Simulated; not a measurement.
# Bands by layer and vacuum level of the (110) face of NaBi (8-atom slab), part 2 of 3

Aim: the bands that angle-resolved photoemission would see on the (110) face of NaBi (8-atom slab), and the vacuum level. Spin–orbit coupling is left out of the bands unless a step names it.

DFT, LDA, plane-wave PAW, default files, scalar-relativistic.

So far, work function, upper face (eV): step 3 (relaxation) 3.40.

## 4. Layer-resolved bands, DOS and potential

This is the main run. States are solved along the surface zone's path and weighed by where they lie along the normal, since photoemission sees the top layers.

Contents of input.yaml:

```yaml
crystal:
  lattice:
    - [4.86713862, 0.0, 0.0]
    - [0.0, 4.815685142, 0.0]
    - [0.0, 0.0, 23.2235277131]
  atoms:
    - { symbol: Na, position: [0.5, 0.5, 0.6564933757] }
    - { symbol: Bi, position: [1.0, 0.0, 0.6396734485] }
    - { symbol: Na, position: [0.5, 0.0, 0.551840586] }
    - { symbol: Bi, position: [1.0, 0.5, 0.551840586] }
    - { symbol: Na, position: [0.5, 0.5, 0.448159414] }
    - { symbol: Bi, position: [1.0, 0.0, 0.448159414] }
    - { symbol: Na, position: [0.5, 0.0, 0.3435066243] }
    - { symbol: Bi, position: [1.0, 0.5, 0.3603265515] }
kpoints:
  mp_grid: { grid: [8, 8, 1] }
scf:
  occupations: { method: fermi_dirac, width: 0.05 }
  n_extra_bands: 14
hamiltonian:
  xc: lda
  pseudopotentials: { kind: paw }
output:
  forces: true
  write_potential: true
  volumetric_format: []
  efg: { contact_densities: true }
  dos:
    projected: true
    de: 0.05
    e_range: [-30, 12]
    method: { smearing: { sigma: 0.15, scheme: gaussian } }
  eigenstates:
    kpoints:
      - [0.5, 0.0, 0.0]
      - [0.45833333, 0.0, 0.0]
      - [0.41666667, 0.0, 0.0]
      - [0.375, 0.0, 0.0]
      - [0.33333333, 0.0, 0.0]
      - [0.29166667, 0.0, 0.0]
      # [... 40 more points ...]
      - [0.5, 0.08333333, 0.0]
      - [0.5, 0.04166667, 0.0]
    e_range: [-8.0, 4.0]
    unfold:
      supercell_matrix: [[1, 0, 0], [0, 1, 0], [0, 0, 1]]
      layers:
        axis: 3
        edges: [0.171267, 0.421944, 0.578056, 0.578437, 0.828732]
```

Launch:

```bash
$ dft run input.yaml --threads 4 --pin off --max-ram 12288MiB --backend cpu --events-out ev --progress --plain --runs-dir out
```

Wall time 22 s (4 threads of Intel Xeon Platinum 8488C (Sapphire Rapids), shared host); peak memory 1.7 GiB; 85 s of CPU time.

Numbers from this step:

| Item | Value |
| --- | --- |
| free energy | -54211.4344 eV |
| energy at zero smearing | -54211.4195 eV |
| smearing term TS | 0.02961 eV |
| Fermi energy | 1.247 eV |
| share of occupied states in no projected shell | 0.0029 of the occupied states in the window |
| DOS at the Fermi level | 3.648 states/eV/cell |
| work function, upper face | 3.336 eV |
| work function, lower face | 3.336 eV |

A(k,E), total over k along the path and E. Zero: Fermi level.

Ten even steps from '0' (0.02 eV⁻¹) to '9' (4.57 eV⁻¹), each cell a mean:
```
443343333456556679446885455444
777778666663367786643334663567
111244676424547742353113456652
111112234555542110124554333221
433224445554321111123555431113
333467775455434445544333344223
112333566678764421110000111441
554333213532357641000000001245
333343333223345675200000113433
566644566654431146632112466666
766668876664332124899987654346
333455654223224555578777421233
334545334411111111113444345643
322221001343210001112234655333
122100000013334444555443333221
210000000000122221110000000122
000000000000000000000000000000
000000000000000000000000000000
000000000000000000000000000000
000000000000000000000000000000
000000000000000000000000000000
000000000000000000000000000000
```
Columns: k along the path (Å⁻¹) from 0 to 2.60; rows upwards: E (eV) from -7.7 to 3.39.

A(k,E), top over k along the path and E. Zero: Fermi level.

Values in eV⁻¹, 12 rows by 16 columns, each cell a mean:
```
1.00 0.87 0.82 0.60 0.61 0.78 0.64 1.03 1.10 1.01 0.77 0.95 0.80 0.85 0.77 0.97
0.29 0.32 0.57 0.83 0.84 0.61 0.84 0.76 0.68 0.45 0.64 0.52 0.57 0.75 0.88 0.49
0.57 0.54 0.55 0.62 0.64 0.74 0.55 0.38 0.27 0.37 0.58 0.82 0.80 0.62 0.31 0.38
0.28 0.40 0.58 0.90 0.89 0.96 0.98 0.87 0.74 0.45 0.25 0.17 0.22 0.29 0.53 0.45
0.69 0.62 0.64 0.52 0.62 0.49 0.49 0.71 0.89 0.57 0.15 0.11 0.12 0.24 0.46 0.65
1.02 1.00 0.93 1.09 1.02 0.91 0.61 0.37 0.31 0.81 1.16 1.01 0.94 0.96 0.85 0.91
0.41 0.57 0.70 0.60 0.54 0.29 0.40 0.49 0.56 0.54 0.63 0.80 0.80 0.57 0.48 0.47
0.38 0.33 0.21 0.11 0.15 0.40 0.33 0.25 0.22 0.28 0.38 0.45 0.52 0.61 0.55 0.39
0.19 0.10 0.04 0.03 0.03 0.06 0.19 0.30 0.33 0.26 0.18 0.13 0.13 0.11 0.15 0.19
0.03 0.02 0.02 0.02 0.02 0.02 0.03 0.03 0.03 0.03 0.03 0.03 0.03 0.03 0.03 0.03
0.01 0.01 0.01 0.01 0.01 0.01 0.01 0.01 0.02 0.01 0.01 0.01 0.01 0.01 0.01 0.01
0.01 0.01 0.01 0.01 0.01 0.01 0.01 0.01 0.01 0.01 0.01 0.01 0.01 0.01 0.01 0.01
```
Columns: k along the path (Å⁻¹) from 0 to 2.60; rows upwards: E (eV) from -7.7 to 3.39.

A(k,E), middle over k along the path and E. Zero: Fermi level.

Values in eV⁻¹, 12 rows by 16 columns, each cell a mean:
```
0.72 0.61 0.69 0.50 0.49 0.60 0.65 0.89 1.09 1.26 0.78 0.95 0.84 0.91 0.64 0.67
0.26 0.29 0.64 0.77 0.83 0.60 0.77 0.95 0.84 0.37 0.59 0.50 0.53 0.64 0.80 0.47
0.54 0.51 0.61 0.94 0.86 1.00 0.69 0.37 0.23 0.28 0.44 0.67 0.66 0.53 0.27 0.36
0.30 0.53 0.72 0.92 0.97 0.99 1.02 0.69 0.54 0.34 0.20 0.14 0.18 0.25 0.48 0.41
0.72 0.55 0.48 0.35 0.46 0.44 0.51 1.07 1.20 0.41 0.12 0.09 0.11 0.27 0.63 0.74
1.06 1.00 0.88 1.03 1.07 1.00 0.81 0.48 0.46 1.24 0.94 0.66 0.74 0.92 0.75 0.92
0.70 0.82 1.08 1.17 0.97 0.44 0.31 0.37 0.45 0.54 1.10 1.34 1.05 0.60 0.69 0.78
0.41 0.57 0.47 0.21 0.28 0.69 0.67 0.45 0.37 0.50 0.71 0.87 1.09 1.22 0.78 0.42
0.45 0.22 0.06 0.05 0.05 0.09 0.30 0.52 0.60 0.49 0.32 0.24 0.23 0.20 0.36 0.47
0.05 0.04 0.03 0.02 0.02 0.03 0.04 0.05 0.05 0.05 0.05 0.04 0.04 0.04 0.05 0.05
0.02 0.02 0.02 0.01 0.01 0.02 0.02 0.02 0.02 0.02 0.02 0.02 0.02 0.02 0.02 0.02
0.01 0.01 0.01 0.01 0.01 0.01 0.01 0.01 0.01 0.01 0.01 0.01 0.01 0.01 0.01 0.01
```
Columns: k along the path (Å⁻¹) from 0 to 2.60; rows upwards: E (eV) from -7.7 to 3.39.

Peaks of A(k,E) at the labelled points: for each region the eleven nearest the zero at most, each over 6 % of that point's highest, and the highest may be left out; weight and spread sum the levels within three half widths or 0.3 eV, so near peaks share levels. Peaks of the spectral function, the first 40 of 95 rows:

| point | weight on | E (eV) | A (1/eV) | weight near the peak | rms spread of levels (eV) |
| --- | --- | --- | --- | --- | --- |
| X | total | -4.26 | 1.755 | 1 | 0 |
| X | total | -3.36 | 1.924 | 1 | 0 |
| X | total | -2.7 | 2.064 | 1 | 0 |
| X | total | -1.72 | 4.253 | 4 | 0.243 |
| X | total | -1.36 | 2.682 | 3 | 0.192 |
| X | total | -0.52 | 3.504 | 2 | 0.007 |
| X | total | 0.84 | 2.229 | 2 | 0.169 |
| X | total | 1.12 | 2.224 | 2 | 0.169 |
| X | total | 2.76 | 4.53 | 3 | 0.076 |
| X | top | -4.26 | 0.382 | 0.206 | 0 |
| X | top | -3.38 | 0.687 | 0.379 | 0 |
| X | top | -2.7 | 0.5 | 0.216 | 0 |
| X | top | -1.72 | 1.443 | 1.314 | 0.235 |
| X | top | -0.52 | 1.139 | 0.649 | 0.007 |
| X | top | 0.84 | 0.742 | 0.677 | 0.169 |
| X | top | 1.14 | 0.762 | 0.677 | 0.169 |
| X | top | 2.78 | 1.72 | 1.132 | 0.07 |
| X | middle | -4.26 | 0.987 | 0.586 | 0 |
| X | middle | -3.36 | 0.547 | 0.24 | 0 |
| X | middle | -2.7 | 1.059 | 0.566 | 0 |
| X | middle | -1.74 | 1.364 | 1.364 | 0.256 |
| X | middle | -1.34 | 0.894 | 0.916 | 0.197 |
| X | middle | -0.52 | 1.216 | 0.696 | 0.006 |
| X | middle | 0.84 | 0.74 | 0.644 | 0.169 |
| X | middle | 1.12 | 0.695 | 0.644 | 0.169 |
| X | middle | 2.68 | 1.113 | 0.677 | 0.06 |
| Γ | total | -2.9 | 2.026 | 1 | 0 |
| Γ | total | -2.18 | 4.128 | 4 | 0.22 |
| Γ | total | -1.42 | 3.023 | 4 | 0.327 |
| Γ | total | -1.08 | 2.533 | 2 | 0.172 |
| Γ | total | 0.36 | 5.15 | 4 | 0.115 |
| Γ | total | 1.28 | 2.269 | 1 | 0 |
| Γ | total | 1.92 | 2.601 | 4 | 0.23 |
| Γ | total | 2.4 | 4.848 | 4 | 0.23 |
| Γ | total | 3.18 | 2.137 | 1 | 0 |
| Γ | top | -2.9 | 0.469 | 0.216 | 0 |
| Γ | top | -2.16 | 1.102 | 1.182 | 0.219 |
| Γ | top | -1.88 | 1.21 | 1.547 | 0.313 |
| Γ | top | -1.4 | 1.073 | 1.484 | 0.334 |
| Γ | top | -1.08 | 0.972 | 0.779 | 0.171 |

The DOS has structure finer than the step of the table below, so its rows give means over 2 eV, whole bins alone (the curve runs from -27.0 to 4.28 eV). Peaks (eV: height): total -25.0: 42.4, -24.5: 43.0, -22.4: 72.3; Bi 6p -3.0: 3.88, -1.5: 6.75, 0.2: 3.85, 0.6: 3.59; Bi 6s -12.1: 1.94, -11.4: 3.44, -10.9: 2.83, -9.9: 3.55; Na 3s 0.5: 0.585, 1.9: 1.85, 2.4: 2.77, 3.7: 1.70.

* holds the states left over by the projection beside any projected weight of its own. The DOS by E, zero at the Fermi level; means over each step; values in states/eV/cell:

| E (eV) | total | Bi 6p | Bi 6s | Na 3s | Na 3p* | Bi 5d | Na 2p |
| --- | --- | --- | --- | --- | --- | --- | --- |
| -26 | 3.08 | 0.00238 | 1.6e-4 | 5.8e-4 | 0 | 5.0e-4 | 3.08 |
| -24 | 9.09 | 0.0106 | 9.6e-4 | 0.00253 | 0 | 0.176 | 8.90 |
| -22 | 19.8 | 0.00766 | 0.00330 | 0.00246 | 0.00522 | 19.8 | 8.8e-5 |
| -20 | 0 | 0 | 0 | 0 | 0 | 0 | 0 |
| -18 | 0 | 0 | 0 | 0 | 0 | 0 | 0 |
| -16 | 0 | 0 | 0 | 0 | 0 | 0 | 0 |
| -14 | 0 | 0 | 0 | 0 | 0 | 0 | 0 |
| -12 | 1.69 | 0.113 | 1.42 | 0.157 | 0.00287 | 0.00182 | 0 |
| -10 | 2.26 | 0.148 | 2.07 | 0.0352 | 0.00392 | 0.00184 | 0 |
| -8 | 0.0481 | 0.00146 | 0.0463 | 2.2e-4 | 7.0e-5 | 0 | 0 |
| -6 | 0 | 0 | 0 | 0 | 0 | 0 | 0 |
| -4 | 2.09 | 1.81 | 0.0503 | 0.213 | 0.0144 | 0.00139 | 0 |
| -2 | 4.71 | 4.19 | 0.140 | 0.292 | 0.0770 | 0.00337 | 0 |
| 0 | 3.13 | 2.61 | 0.126 | 0.255 | 0.129 | 0.00218 | 0 |
| 2 | 4.02 | 1.62 | 0.0921 | 1.41 | 0.885 | 0.00223 | 0 |

Simulated valence spectra by photon energy, shown to 13 eV, since a deeper line would dwarf them at some energies; the 100 % can be that line's tail at the edge; this run's widths, added to any smearing of the DOS itself: Gaussian 0.45 eV, Lorentzian 0.2 eV plus 0.05 an eV of depth. Table of intensity by binding energy, zero at the Fermi level; values in % of the maximum within 13 eV:

| binding energy (eV) | 21.2 eV | 100 eV | 250 eV | 1486.7 eV | 5950 eV |
| --- | --- | --- | --- | --- | --- |
| -1.0 | 2.07 | 17.1 | 6.58 | 5.08 | 3.57 |
| -0.5 | 4.67 | 19.9 | 8.57 | 7.77 | 6.23 |
| 0.0 | 24.9 | 38.2 | 22.8 | 27.8 | 26.4 |
| 0.5 | 44.2 | 54.1 | 34.1 | 46.0 | 45.0 |
| 1.0 | 56.4 | 63.8 | 40.8 | 57.6 | 56.8 |
| 1.5 | 97.0 | 97.1 | 65.6 | 96.8 | 96.8 |
| 2.0 | 84.6 | 88.8 | 60.6 | 86.6 | 86.2 |
| 2.5 | 64.6 | 75.8 | 51.9 | 68.5 | 67.2 |
| 3.0 | 61.4 | 73.1 | 48.8 | 65.0 | 63.5 |
| 3.5 | 51.8 | 65.8 | 43.1 | 56.2 | 54.5 |
| 4.0 | 38.6 | 55.9 | 34.4 | 43.2 | 41.2 |
| 4.5 | 13.7 | 37.0 | 18.3 | 19.0 | 16.5 |
| 5.0 | 4.31 | 30.6 | 12.4 | 10.2 | 7.51 |
| 5.5 | 2.33 | 30.5 | 11.8 | 8.72 | 5.86 |
| 6.0 | 1.60 | 31.7 | 12.1 | 8.56 | 5.52 |
| 6.5 | 1.25 | 33.3 | 12.8 | 8.91 | 5.70 |
| 7.0 | 1.10 | 35.3 | 14.0 | 9.68 | 6.28 |
| 7.5 | 1.10 | 37.8 | 15.7 | 11.0 | 7.42 |
| 8.0 | 1.33 | 41.1 | 19.0 | 13.5 | 9.76 |
| 8.5 | 2.24 | 46.5 | 26.9 | 19.8 | 16.2 |
| 9.0 | 4.95 | 57.0 | 47.6 | 36.5 | 33.5 |
| 9.5 | 8.40 | 69.8 | 71.8 | 55.9 | 53.7 |
| 10.0 | 11.8 | 83.9 | 97.5 | 76.2 | 74.5 |
| 10.5 | 10.4 | 86.6 | 95.0 | 74.1 | 71.7 |
| 11.0 | 7.28 | 89.8 | 92.6 | 72.3 | 69.1 |
| 11.5 | - | 94.0 | 91.0 | 70.4 | 66.4 |
| 12.0 | - | 91.7 | 73.6 | 56.2 | 50.6 |
| 12.5 | - | 87.9 | 51.2 | 38.4 | 31.0 |

Maxima picked by a test of local sharpness, so broad peaks and shoulders can be missing; peaks within 0.45 eV of a curve's cut are left out. Valence peaks, by row:

| photon energy (eV) | binding energy (eV) | height (% of the maximum within 13 eV) | main shell | its share (%) |
| --- | --- | --- | --- | --- |
| 21.2 | 10.1 | 12.01 | Bi 6s | 73.83 |
| 21.2 | 1.65 | 100 | Bi 6p | 98.92 |
| 100 | 24.75 | 9148 | Na 2p | 91.08 |
| 100 | 22.55 | 9441 | Bi 5d | 89.88 |
| 100 | 11.5 | 94 | Bi 5d | 38.17 |
| 100 | 1.65 | 100 | Bi 6p | 70.37 |
| 250 | 24.8 | 5236 | Na 2p | 99.5 |
| 250 | 11.25 | 93.76 | Bi 6s | 75.31 |
| 250 | 10.15 | 100 | Bi 6s | 81.42 |
| 250 | 1.65 | 67.8 | Bi 6p | 71.51 |
| 250 | 0.45 | 34.33 | Bi 6p | 62.02 |
| 1487 | 22.55 | 3090 | Bi 5d | 99.45 |
| 1487 | 11.2 | 73.02 | Bi 6s | 77.59 |
| 1487 | 10.15 | 78.15 | Bi 6s | 82.02 |
| 1487 | 1.65 | 100 | Bi 6p | 89.59 |
| 5950 | 22.55 | 1486 | Bi 5d | 99.91 |
| 5950 | 11.2 | 69.58 | Bi 6s | 86.77 |
| 5950 | 10.15 | 76.39 | Bi 6s | 89.19 |
| 5950 | 1.65 | 100 | Bi 6p | 92.56 |

From the Fermi level. The planar mean, electrostatic potential by z:

| z (Å) | planar mean, electrostatic potential (eV) |
| --- | --- |
| 0.0 | 3.34 |
| 0.5 | 3.34 |
| 1.0 | 3.34 |
| 1.5 | 3.34 |
| 2.0 | 3.34 |
| 2.5 | 3.34 |
| 3.0 | 3.34 |
| 3.5 | 3.33 |
| 4.0 | 3.33 |
| 4.5 | 3.33 |
| 5.0 | 3.31 |
| 5.5 | 3.27 |
| 6.0 | 3.14 |
| 6.5 | 2.78 |
| 7.0 | 1.74 |
| 7.5 | -1.91 |
| 8.0 | -9.18 |
| 8.5 | -8.49 |
| 9.0 | -2.94 |
| 9.5 | -1.25 |
| 10.0 | -7.29 |
| 10.5 | -10.8 |
| 11.0 | -4.16 |
| 11.5 | 0.218 |
| 12.0 | -1.34 |
| 12.5 | -8.64 |
| 13.0 | -10.2 |
| 13.5 | -3.04 |
| 14.0 | -1.26 |
| 14.5 | -6.20 |
| 15.0 | -10.0 |
| 15.5 | -5.32 |
| 16.0 | 0.713 |
| 16.5 | 2.45 |
| 17.0 | 3.03 |
| 17.5 | 3.23 |
| 18.0 | 3.30 |
| 18.5 | 3.32 |
| 19.0 | 3.33 |
| 19.5 | 3.33 |
| 20.0 | 3.33 |
| 20.5 | 3.34 |
| 21.0 | 3.34 |
| 21.5 | 3.34 |
| 22.0 | 3.34 |
| 22.5 | 3.34 |
| 23.0 | 3.34 |

Recipe: projected DOS times atomic cross section and asymmetry factor (linear light, 10° from the polarisation), occupied states only, Fermi edge at 20 K, a Lorentzian width of 0.2 eV growing by 0.05 eV per eV of binding energy, and a resolution of 0.45 eV. Each atom is damped by exp[−depth/(λ cos θ)], θ = 45° from the normal, λ from the universal curve. Curves are cut 10 eV under the photon energy, above any shell that the free atom's threshold puts out of reach, or at the lower edge of the window: 11.2 eV at 21.2 eV, 27.1 eV at 100 eV, 27.1 eV at 250 eV, 27.1 eV at 1486.7 eV and 27.1 eV at 5950 eV. A star in tables and legends marks shells that hold the states left over by the projection (0.3 % of the filled ones), a stand-in for orbitals that the files don't project on. Matrix elements of the solid and inelastic losses aren't modelled, nor non-dipole terms, which matter above 3 keV.

Share of each shell in the spectrum's area (%), by photon energy:

| shell | 21.2 eV | 100 eV | 250 eV | 1486.7 eV | 5950 eV |
| --- | --- | --- | --- | --- | --- |
| Na 2p | 0.0 | 51.6 | 92.3 | 4.5 | 0.5 |
| Bi 6s | 7.3 | 0.3 | 2.0 | 2.9 | 6.1 |
| Bi 6p | 92.1 | 0.5 | 1.0 | 3.4 | 7.0 |
| Bi 5d | 0.0 | 47.6 | 4.5 | 89.2 | 86.4 |

Cross sections used, in Mb an electron:

| shell | 21.2 eV | 100 eV | 250 eV | 1486.7 eV | 5950 eV |
| --- | --- | --- | --- | --- | --- |
| Na 2p | - | 0.79 | 0.10 | 4.4e-4 | 2.9e-6 |
| Bi 6s | 0.44 | 0.016 | 0.0067 | 5.5e-4 | 5.3e-5 |
| Bi 6p | 1.4 | 0.019 | 0.0037 | 3.6e-4 | 3.2e-5 |
| Bi 5d | - | 0.42 | 0.014 | 0.0041 | 1.8e-4 |

Regions along c: top from 13.4 to 19.2 Å, middle from 9.8 to 13.4 Å.

States with weight above 0.08 nearest the zero at X of the zone, within the window kept, -4.3 to 3.5 eV (levels that the program groups as degenerate share a row):

| E (eV) | weight, total | weight, top | weight, middle |
| --- | --- | --- | --- |
| -2.71 | 1.00 | 0.22 | 0.57 |
| -1.99 | 1.00 | 0.28 | 0.45 |
| -1.73 | 1.00 | 0.34 | 0.31 |
| -1.70 | 1.00 | 0.36 | 0.27 |
| -1.31 | 1.00 | 0.33 | 0.34 |
| -0.53 | 1.00 | 0.25 | 0.50 |
| -0.52 | 1.00 | 0.40 | 0.19 |
| 0.82 | 1.00 | 0.33 | 0.34 |
| 1.16 | 1.00 | 0.35 | 0.30 |
| 2.65 | 1.00 | 0.25 | 0.50 |

States with weight above 0.08 nearest the zero at Γ of the zone, within the window kept, -4.3 to 3.5 eV (levels that the program groups as degenerate share a row):

| E (eV) | weight, total | weight, top | weight, middle |
| --- | --- | --- | --- |
| -1.91 | 1.00 | 0.37 | 0.26 |
| -1.69 | 1.00 | 0.34 | 0.32 |
| -1.39 | 1.00 | 0.37 | 0.27 |
| -1.04 | 1.00 | 0.41 | 0.17 |
| 0.25 | 1.00 | 0.35 | 0.30 |
| 0.29 | 1.00 | 0.38 | 0.23 |
| 0.44 | 1.00 | 0.23 | 0.53 |
| 0.53 | 1.00 | 0.33 | 0.35 |
| 1.29 | 1.00 | 0.24 | 0.52 |
| 1.90 | 1.00 | 0.35 | 0.29 |

States with weight above 0.08 nearest the zero at Y of the zone, within the window kept, -4.3 to 3.5 eV (levels that the program groups as degenerate share a row):

| E (eV) | weight, total | weight, top | weight, middle |
| --- | --- | --- | --- |
| -4.13 | 2.00 | 0.51 | 0.97 |
| -2.35 | 2.00 | 0.73 | 0.53 |
| -0.80 | 2.00 | 0.29 | 1.42 |
| -0.37 | 2.00 | 0.89 | 0.22 |
| 0.42 | 2.00 | 0.73 | 0.54 |
| 2.17 | 2.00 | 0.56 | 0.88 |
| 2.49 | 2.00 | 0.58 | 0.82 |
| 3.09 | 2.00 | 0.83 | 0.33 |

States with weight above 0.08 nearest the zero at S of the zone, within the window kept, -4.3 to 3.5 eV (levels that the program groups as degenerate share a row):

| E (eV) | weight, total | weight, top | weight, middle |
| --- | --- | --- | --- |
| -3.79 | 2.00 | 0.51 | 0.98 |
| -2.72 | 2.00 | 0.34 | 1.31 |
| -2.14 | 2.00 | 0.84 | 0.31 |
| -2.00 | 2.00 | 0.73 | 0.53 |
| 0.96 | 2.00 | 0.73 | 0.54 |
| 1.59 | 2.00 | 0.67 | 0.65 |
| 3.03 | 2.00 | 0.69 | 0.61 |
| 3.33 | 2.00 | 0.62 | 0.74 |

The largest force component on a free atom is 0.059 eV/Å, a little over the usual target of 0.03 eV/Å. The work function differs by 0.06 eV from that of the relaxation's coarser mesh, a measure of the mesh error. At the Fermi level the DOS is 3.65 states/eV a cell, and on the broadened curves Bi 6p holds 83 % of the total there.

(Continued in part 3 of 3.)

[Logs are printed without paths, hosts, clocks, repeated set-up lines and the standing remarks that a program may print on its own settings, such as how far it seeks lower states.]

[Hosts, paths, dates, database ids (printed as entryN), source tags and the programs' standing remarks are cut or masked in the printed files.]

[Maps of the electrostatic potential energy from the program leave out the sawtooth potential of an applied field or a dipole correction, so their vacuum need not be flat; work functions include it.]
